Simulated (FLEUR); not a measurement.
# CeBRh3: a list in the functional

How far do the magnetic results of CeBRh3 hang on the functional?

Calculated with FLEUR MaX-R8.1; several functionals, all with U = 6 eV on Ce f; all-electron FLAPW, Dirac cores, scalar-relativistic bands.

### 1. Starting point

The structure is cubic, space group Pm-3m (No. 221). Conventional cell: a = 4.213 Å, b = 4.213 Å, c = 4.213 Å, α = 90.00°, β = 90.00°, γ = 90.00°. Ce has 12 Rh at 2.98 Å and 8 B at 3.65 Å nearest. Nearest to B lie 6 Rh at 2.11 Å and 8 Ce at 3.65 Å. Nearest to Rh lie 2 B at 2.11 Å and 8 Rh at 2.98 Å and 4 Ce at 2.98 Å. Farther neighbours are not listed.

Coordinates:

```
Ce B Rh
1.0
     4.21300    0.00000    0.00000
     0.00000    4.21300    0.00000
     0.00000    0.00000    4.21300
Ce B Rh
1 1 3
Direct
  0.00000 0.00000 0.00000
  0.50000 0.50000 0.50000
  0.00000 0.50000 0.50000
  0.50000 0.00000 0.50000
  0.50000 0.50000 0.00000
```

### 2. Set 1 (LDA (VWN)), start ferro +

Each set takes another functional on the same cell and mesh.

The file n_mmp_mat seeds the f occupations with whole cubic orbitals by Hund's first rule, so that the U acts from the first pass. inpgen writes inp.xml from crystal.txt; cutoffs, mixing, functional, smearing and local orbitals are then set in the file. The k list default-1 (kpts.xml, not shown) is a Γ-centred 6×6×6 mesh; where the ranks do not divide the number of points, some are split in two of half the weight.

inp.xml

```
<?xml version="1.0" encoding="UTF-8" standalone="no"?>
<fleurInput fleurInputVersion="0.39">
   <comment>
      CeBRh3
   </comment>
   <calculationSetup>
      <cutoffs Kmax="4.29" Gmax="12.9" GmaxXC="12.9" numbands="0"/>
      <scfLoop itmax="130" minDistance="0.0001" maxIterBroyd="15" imix="Anderson" alpha="0.05" precondParam="0.0" spinf="2.0" sdNocoIR="T"/>
      <coreElectrons ctail="T" frcor="F" kcrel="0" coretail_lmax="0"/>
      <xcFunctional name="vwn" relativisticCorrections="F"/>
      <magnetism jspins="2"/>
      <soc l_soc="F" theta="0.0" phi="0.0" spav="F"/>
      <expertModes spex="0" secvar="F"/>
      <geometryOptimization l_f="F" forcealpha="1.0" forcemix="BFGS" epsdisp="0.00001" epsforce="0.00001"/>
      <ldaU l_linMix="F" mixParam="0.05" spinf="1.0"/>
   </calculationSetup>
   <cell>
      <bzIntegration valenceElectrons="60.0" mode="hist" fermiSmearingEnergy="0.00183747">
         <kPointListSelection listName="default-1"/>
         <xi:include xmlns:xi="http://www.w3.org/2001/XInclude" href="kpts.xml"> </xi:include>
      </bzIntegration>
      <xi:include xmlns:xi="http://www.w3.org/2001/XInclude" href="sym.xml"> </xi:include>
      <bulkLattice scale="1.0">
         <bravaisMatrix>
            <row-1>    7.9614161629397993     0.0000000000000000     0.0000000000000000</row-1>
            <row-2>    0.0000000000000000     7.9614161629397993     0.0000000000000000</row-2>
            <row-3>    0.0000000000000000     0.0000000000000000     7.9614161629397993</row-3>
         </bravaisMatrix>
      </bulkLattice>
   </cell>
   <atomSpecies>
      <species name="Cerium (Ce1.001" element="Ce" atomicNumber="58">
         <mtSphere radius="2.8" gridPoints="925" logIncrement="0.014"/>
         <atomicCutoffs lmax="10" lnonsphr="8"/>
         <electronConfig flipSpins="F">
            <coreConfig>(1s1/2) (2s1/2) (2p1/2) (2p3/2) (3s1/2) (3p1/2) (3p3/2) (4s1/2) (3d3/2) (3d5/2) (4p1/2) (4p3/2) (4d3/2) (4d5/2)</coreConfig>
            <valenceConfig>(5s1/2) (5p1/2) (5p3/2) (6s1/2) (5d3/2) (5d5/2) (4f5/2) (4f7/2)</valenceConfig>
            <stateOccupation state="(5d3/2)" spinUp="0.2" spinDown="0.2"/>
            <stateOccupation state="(5d5/2)" spinUp="0.3005" spinDown="0.2995"/>
            <stateOccupation state="(4f5/2)" spinUp="0.4285714285714" spinDown="0.0"/>
            <stateOccupation state="(4f7/2)" spinUp="0.5714285714286" spinDown="0.0"/>
         </electronConfig>
         <energyParameters s="6" p="6" d="5" f="4"/>
         <ldaU l="3" U="6.0" J="0.0" l_amf="F"/>
         <lo type="SCLO" l="0" n="5" eDeriv="0"/>
         <lo type="SCLO" l="1" n="5" eDeriv="0"/>
      </species>
      <species name="Boron (B)" element="B" atomicNumber="5">
         <mtSphere radius="1.4" gridPoints="463" logIncrement="0.022"/>
         <atomicCutoffs lmax="6" lnonsphr="4"/>
         <electronConfig flipSpins="F">
            <coreConfig>(1s1/2)</coreConfig>
            <valenceConfig>(2s1/2) (2p1/2) (2p3/2)</valenceConfig>
            <stateOccupation state="(2p1/2)" spinUp="0.166667" spinDown="0.166667"/>
            <stateOccupation state="(2p3/2)" spinUp="0.333333" spinDown="0.333333"/>
         </electronConfig>
         <energyParameters s="2" p="2" d="3" f="4"/>
      </species>
      <species name="Rhodium (Rh)" element="Rh" atomicNumber="45">
         <mtSphere radius="2.48" gridPoints="819" logIncrement="0.016"/>
         <atomicCutoffs lmax="10" lnonsphr="8"/>
         <electronConfig flipSpins="F">
            <coreConfig>(1s1/2) (2s1/2) (2p1/2) (2p3/2) (3s1/2) (3p1/2) (3p3/2) (4s1/2) (3d3/2) (3d5/2)</coreConfig>
            <valenceConfig>(4p1/2) (4p3/2) (5s1/2) (4d3/2) (4d5/2)</valenceConfig>
            <stateOccupation state="(5s1/2)" spinUp="0.500000" spinDown="0.500000"/>
            <stateOccupation state="(4d3/2)" spinUp="1.600000" spinDown="1.600000"/>
            <stateOccupation state="(4d5/2)" spinUp="2.400000" spinDown="2.400000"/>
         </electronConfig>
         <energyParameters s="5" p="5" d="4" f="4"/>
         <lo type="SCLO" l="1" n="4" eDeriv="0"/>
      </species>
   </atomSpecies>
   <atomGroups>
      <atomGroup species="Cerium (Ce1.001">
         <relPos label="                   1">.0000000000 .0000000000 .0000000000</relPos>
         <force calculate="T" relaxXYZ="TTT"/>
      </atomGroup>
      <atomGroup species="Boron (B)">
         <relPos label="                   2">1.000/2.000 1.000/2.000 1.000/2.000</relPos>
         <force calculate="T" relaxXYZ="TTT"/>
      </atomGroup>
      <atomGroup species="Rhodium (Rh)">
         <relPos label="                   3">.0000000000 1.000/2.000 1.000/2.000</relPos>
         <relPos label="                   4">1.000/2.000 .0000000000 1.000/2.000</relPos>
         <relPos label="                   5">1.000/2.000 1.000/2.000 .0000000000</relPos>
         <force calculate="T" relaxXYZ="TTT"/>
      </atomGroup>
   </atomGroups>
   <output dos="F" band="F" slice="F">
      <bandDOS minEnergy="-.5*Htr" maxEnergy="0.5*Htr" sigma="0.015" storeEVData="T"/>
      <plotting iplot="0" polar="F">
         <plot TwoD="T" vec1="  1.0  0.0  0.0" vec2="  0.0  1.0  0.0" vec3="  0.0  0.0  1.0" zero="  0.0  0.0  0.0" file="plot"/>
      </plotting>
      <moessbauerParams electricFieldGradient="F" isomerShift="F" coreHyperfine="F" valenceHyperfine="F"/>
   </output>
</fleurInput>
```

crystal.txt

```
CeBRh3
&input film=F cartesian=F /
4.21300000000  0.00000000000  0.00000000000
0.00000000000  4.21300000000  0.00000000000
0.00000000000  0.00000000000  4.21300000000
1.8897261246
1.0 1.0 1.0

5
58 0.00000000000  0.00000000000  0.00000000000 : 1.001
5 0.50000000000  0.50000000000  0.50000000000
45 0.00000000000  0.50000000000  0.50000000000
45 0.50000000000  0.00000000000  0.50000000000
45 0.50000000000  0.50000000000  0.00000000000

&kpt div1=6 div2=6 div3=6 gamma=T /
```

Command:

```sh
$ OMP_NUM_THREADS=1 inpgen -f crystal.txt > inpgen.log  # inp.xml is then edited as shown
$ OMP_NUM_THREADS=1 mpirun -n 4 fleur_MPI > fleur.log
```

Log:

```text
Welcome to FLEUR        (www.flapw.de)
      MaX-Release 8.1          (www.max-centre.eu)

 ========== k-point set info ==========
 Selected k-point list: default-1
 k-point list type: mesh
 6 x 6 x 6
 Number of k points: 20

 ------------Calculation Setup---------------------------
 Number of MPI-tasks      :            4
 Number of PE/node        :            4
 Number of OMP-threads    :            1
 k-points in parallel     :            4
 pe's per k-point         :            1
 No of k-point loops      :            5
 Eigenvalue solver        :       lapack
 Number of basis functions:          721
 Approximate size of matrices (H+S) per k-point:         0.008 GB
 --------------------------------------------------------
Nuclear radius smaller than smallest radial mesh point for atom type 2 -- skipping its core isomer shift
 Iteration:     1   Distance:      24.89833323 me/bohr^3
Nuclear radius smaller than smallest radial mesh point for atom type 2 -- skipping its core isomer shift
 Iteration:     2   Distance:      21.46625027 me/bohr^3
Nuclear radius smaller than smallest radial mesh point for atom type 2 -- skipping its core isomer shift
 Iteration:     3   Distance:      11.98423729 me/bohr^3
Nuclear radius smaller than smallest radial mesh point for atom type 2 -- skipping its core isomer shift
 Iteration:     4   Distance:       6.68008925 me/bohr^3
Nuclear radius smaller than smallest radial mesh point for atom type 2 -- skipping its core isomer shift
 Iteration:     5   Distance:       4.29572214 me/bohr^3
Nuclear radius smaller than smallest radial mesh point for atom type 2 -- skipping its core isomer shift
 Iteration:     6   Distance:       1.21601320 me/bohr^3
Nuclear radius smaller than smallest radial mesh point for atom type 2 -- skipping its core isomer shift
 Iteration:     7   Distance:       0.77759909 me/bohr^3
Nuclear radius smaller than smallest radial mesh point for atom type 2 -- skipping its core isomer shift
 Iteration:     8   Distance:       0.27760646 me/bohr^3
Nuclear radius smaller than smallest radial mesh point for atom type 2 -- skipping its core isomer shift
 Iteration:     9   Distance:       0.16317564 me/bohr^3
Nuclear radius smaller than smallest radial mesh point for atom type 2 -- skipping its core isomer shift
 Iteration:    10   Distance:       0.05508220 me/bohr^3
Nuclear radius smaller than smallest radial mesh point for atom type 2 -- skipping its core isomer shift
 Iteration:    11   Distance:       0.03964771 me/bohr^3
Nuclear radius smaller than smallest radial mesh point for atom type 2 -- skipping its core isomer shift
 Iteration:    12   Distance:       0.02383595 me/bohr^3
Nuclear radius smaller than smallest radial mesh point for atom type 2 -- skipping its core isomer shift
 Iteration:    13   Distance:       0.02154368 me/bohr^3
Nuclear radius smaller than smallest radial mesh point for atom type 2 -- skipping its core isomer shift
 Iteration:    14   Distance:       0.00724687 me/bohr^3
Nuclear radius smaller than smallest radial mesh point for atom type 2 -- skipping its core isomer shift
 Iteration:    15   Distance:       0.00146798 me/bohr^3
Nuclear radius smaller than smallest radial mesh point for atom type 2 -- skipping its core isomer shift
 Iteration:    16   Distance:       0.00126790 me/bohr^3
Nuclear radius smaller than smallest radial mesh point for atom type 2 -- skipping its core isomer shift
 Iteration:    17   Distance:       0.00075224 me/bohr^3
Nuclear radius smaller than smallest radial mesh point for atom type 2 -- skipping its core isomer shift
 Iteration:    18   Distance:       0.00036190 me/bohr^3
Nuclear radius smaller than smallest radial mesh point for atom type 2 -- skipping its core isomer shift
 Iteration:    19   Distance:       0.00023282 me/bohr^3
Nuclear radius smaller than smallest radial mesh point for atom type 2 -- skipping its core isomer shift
 Iteration:    20   Distance:       0.00014203 me/bohr^3
Nuclear radius smaller than smallest radial mesh point for atom type 2 -- skipping its core isomer shift
 Iteration:    21   Distance:       0.00012532 me/bohr^3
Nuclear radius smaller than smallest radial mesh point for atom type 2 -- skipping its core isomer shift
 Iteration:    22   Distance:       0.00004950 me/bohr^3

 ********************************************************************
 Run finished successfully
 Stop message:
   all done
 ********************************************************************

--- out.xml (last complete iteration) ---
<iteration numberForCurrentRun="   22" overallNumber="   22">
         [... left out ...]
         <bandgap value="0.0018968165" units="eV"/>
         <sumValenceSingleParticleEnergies value="-11.6147333293" units="Htr"/>
         <FermiEnergy value="0.4701352490" units="Htr"/>
         <valenceDensity>
            <mtCharges spin="1">
               <mtCharge atomType="1" total="5.4805544" s="1.0662043" p="2.8710058" d="0.4727587" f="1.0586482"/>
               <mtCharge atomType="2" total="0.5485529" s="0.2061379" p="0.3303204" d="0.0107140" f="0.0012004"/>
               <mtCharge atomType="3" total="6.9550179" s="0.1860995" p="3.1573548" d="3.5857715" f="0.0201536"/>
            </mtCharges>
            <mtCharges spin="2">
               <mtCharge atomType="1" total="4.4733994" s="1.0644243" p="2.8634177" d="0.4542036" f="0.0794221"/>
               <mtCharge atomType="2" total="0.5470010" s="0.2055213" p="0.3293661" d="0.0107254" f="0.0012064"/>
               <mtCharge atomType="3" total="6.9770157" s="0.1859611" p="3.1567516" d="3.6091364" f="0.0196885"/>
            </mtCharges>
            <spinDependentCharge spin="1" total="30.4854595" interstitial="3.5912984" mtSpheres="26.8941611"/>
            <spinDependentCharge spin="2" total="29.5145405" interstitial="3.5630931" mtSpheres="25.9514475"/>
            <totalCharge value="60.0000000000"/>
         </valenceDensity>
         [... left out ...]
         <magneticMomentsInMTSpheres units="muBohr">
            <globalMagMoment atomType="1" vec="0.00000   0.00000   1.00716"/>
            <localMagMoment atomType="1" vec="0.00000   0.00000   1.00716"/>
            <globalMagMoment atomType="2" vec="0.00000   0.00000   0.00155"/>
            <localMagMoment atomType="2" vec="0.00000   0.00000   0.00155"/>
            <globalMagMoment atomType="3" vec="0.00000   0.00000  -0.02200"/>
            <localMagMoment atomType="3" vec="0.00000   0.00000  -0.02200"/>
         </magneticMomentsInMTSpheres>
         [... left out ...]
         <totalEnergy value="   -23225.7227134056" units="Htr">
            <sumOfEigenvalues value="   -14006.3252896718">
               <coreElectrons value="-13994.7105563425"/>
               <valenceElectrons value="-11.6147333293"/>
            </sumOfEigenvalues>
            <densityCoulombPotentialIntegral value="-37669.2852143923"/>
            <densityEffectivePotentialIntegral value="-38479.2436094638"/>
            <chargeDenXCDenIntegral value="-610.8483898667"/>
            <FockExchangeEnergyValence value="0.0000000000"/>
            <FockExchangeEnergyCore value="0.0000000000"/>
         [... left out ...]
            <dftUCorrection value="-0.1064684174"/>
            <tkbTimesEntropy value="0.0011237404"/>
            <freeEnergy value="-23225.7238371460"/>
            <extrapolationTo0K value="-23225.7232752758"/>
         </totalEnergy>
         [... left out ...]
         <ldaUDensityMatrixConvergence>
            <distance spin="1" distance="0.000000"/>
            <distance spin="2" distance="0.000000"/>
         </ldaUDensityMatrixConvergence>
         <densityConvergence units="me/bohr^3">
            <chargeDensity spin="1" distance="0.0000317969"/>
            <chargeDensity spin="2" distance="0.0000300115"/>
            <overallChargeDensity distance="0.0000370608"/>
            <spinDensity distance="0.0000494971"/>
         </densityConvergence>
      </iteration>
```

Wall time 80 s (4 MPI ranks of Arm Neoverse V1, shared host); peak memory 0.33 GiB; 5.3 min of CPU time.

Spin moment in the muffin-tin sphere by atom:

```csv
atom,spin moment in the muffin-tin sphere (μB)
Ce1,1.01
B2,0.00
Rh3,-0.02
Rh4,-0.02
Rh5,-0.02
```

This step gave:

```
free energy                                                       : -632004.1422 eV
program's band gap on this mesh (in a metal only a level spacing) : 0.001897 eV
magnetization                                                     : 0.9709 μB
final state                                                       : ferromagnetic
```

After 22 cycles the largest moment stands at 1.01 μB.

### 3. Set 2 (PBE), start ferro +

inp.xml: that of step 2 with these lines changed.

```diff
@@ -9,3 +9,3 @@
       <coreElectrons ctail="T" frcor="F" kcrel="0" coretail_lmax="0"/>
-      <xcFunctional name="vwn" relativisticCorrections="F"/>
+      <xcFunctional name="pbe" relativisticCorrections="F"/>
       <magnetism jspins="2"/>
```

crystal.txt is that of step 2.

Log:

```text
[banner, memory and clock lines left out]
Welcome to FLEUR        (www.flapw.de)
      MaX-Release 8.1          (www.max-centre.eu)

 ========== k-point set info ==========
 Selected k-point list: default-1
 k-point list type: mesh
 6 x 6 x 6
 Number of k points: 20

 [... set-up left out ...]
 Iteration:     1   Distance:      24.47788452 me/bohr^3
Nuclear radius smaller than smallest radial mesh point for atom type 2 -- skipping its core isomer shift
 Iteration:     2   Distance:      21.18224322 me/bohr^3
Nuclear radius smaller than smallest radial mesh point for atom type 2 -- skipping its core isomer shift
 Iteration:     3   Distance:      11.94081723 me/bohr^3
Nuclear radius smaller than smallest radial mesh point for atom type 2 -- skipping its core isomer shift
 Iteration:     4   Distance:       6.56259081 me/bohr^3
Nuclear radius smaller than smallest radial mesh point for atom type 2 -- skipping its core isomer shift
 Iteration:     5   Distance:       4.22001230 me/bohr^3
Nuclear radius smaller than smallest radial mesh point for atom type 2 -- skipping its core isomer shift
 Iteration:     6   Distance:       1.08084231 me/bohr^3
Nuclear radius smaller than smallest radial mesh point for atom type 2 -- skipping its core isomer shift
 Iteration:     7   Distance:       0.63555352 me/bohr^3
Nuclear radius smaller than smallest radial mesh point for atom type 2 -- skipping its core isomer shift
 Iteration:     8   Distance:       0.24644086 me/bohr^3
Nuclear radius smaller than smallest radial mesh point for atom type 2 -- skipping its core isomer shift
[... lines left out ...]
Nuclear radius smaller than smallest radial mesh point for atom type 2 -- skipping its core isomer shift
 Iteration:    18   Distance:       0.00076827 me/bohr^3
[...]
Iteration:    22   Distance:       0.00019729 me/bohr^3
Nuclear radius smaller than smallest radial mesh point for atom type 2 -- skipping its core isomer shift
 Iteration:    23   Distance:       0.00008571 me/bohr^3

 ********************************************************************
 Run finished successfully
 Stop message:
   all done
 ********************************************************************

--- out.xml (last complete iteration) ---
<iteration numberForCurrentRun="   23" overallNumber="   23">
         [... left out ...]
         <bandgap value="0.0031039637" units="eV"/>
         <sumValenceSingleParticleEnergies value="-11.0612577664" units="Htr"/>
         <FermiEnergy value="0.4810862965" units="Htr"/>
         [... left out ...]
         <magneticMomentsInMTSpheres units="muBohr">
            <globalMagMoment atomType="1" vec="0.00000   0.00000   1.00952"/>
            <globalMagMoment atomType="2" vec="0.00000   0.00000   0.00186"/>
            <globalMagMoment atomType="3" vec="0.00000   0.00000  -0.03203"/>
         </magneticMomentsInMTSpheres>
         [... left out ...]
         <totalEnergy value="   -23246.1150278516" units="Htr">
            <sumOfEigenvalues value="   -14017.6107681339">
               <coreElectrons value="-14006.5495103675"/>
               <valenceElectrons value="-11.0612577664"/>
            </sumOfEigenvalues>
         [... left out ...]
            <freeEnergy value="-23246.1161594356"/>
            <extrapolationTo0K value="-23246.1155936436"/>
         </totalEnergy>
         [... left out ...]
         <ldaUDensityMatrixConvergence>
            <distance spin="1" distance="0.000001"/>
            <distance spin="2" distance="0.000000"/>
         </ldaUDensityMatrixConvergence>
         <densityConvergence units="me/bohr^3">
            <chargeDensity spin="1" distance="0.0000447561"/>
            <chargeDensity spin="2" distance="0.0000702155"/>
            <overallChargeDensity distance="0.0000857136"/>
            <spinDensity distance="0.0000807455"/>
         </densityConvergence>
      </iteration>
```

It took 86 s on 4 MPI ranks; peak memory 0.33 GiB; 5.7 min of CPU time.

Spin moment in the muffin-tin sphere by atom:

| atom | spin moment in the muffin-tin sphere (μB) |
| --- | --- |
| Ce1 | 1.01 |
| B2 | 0.00 |
| Rh3 | -0.03 |
| Rh4 | -0.03 |
| Rh5 | -0.03 |

Numbers from this step:

| Quantity | Value |
| --- | --- |
| free energy | -632559.0455 eV |
| program's band gap on this mesh (in a metal only a level spacing) | 0.003104 eV |
| magnetization | 0.9458 μB |
| final state | ferromagnetic |

The largest moment is that of set 1, at 1.1 times its CPU time.

[end of part 1 of 2]

[Logs and program files are shortened in this print: banners, set-up blocks, solver, clock and traceback lines can be left out without a mark of their own.]

[Logs are printed without paths, hosts, clocks, repeated set-up lines and the standing remarks that a program may print on its own settings, such as how far it seeks lower states.]

[Hosts, paths, dates, database ids (printed as entryN), source tags and the programs' standing remarks are cut or masked in the printed files.]

[Where a cell is said to come from a database of computed structures, the database is the Materials Project.]
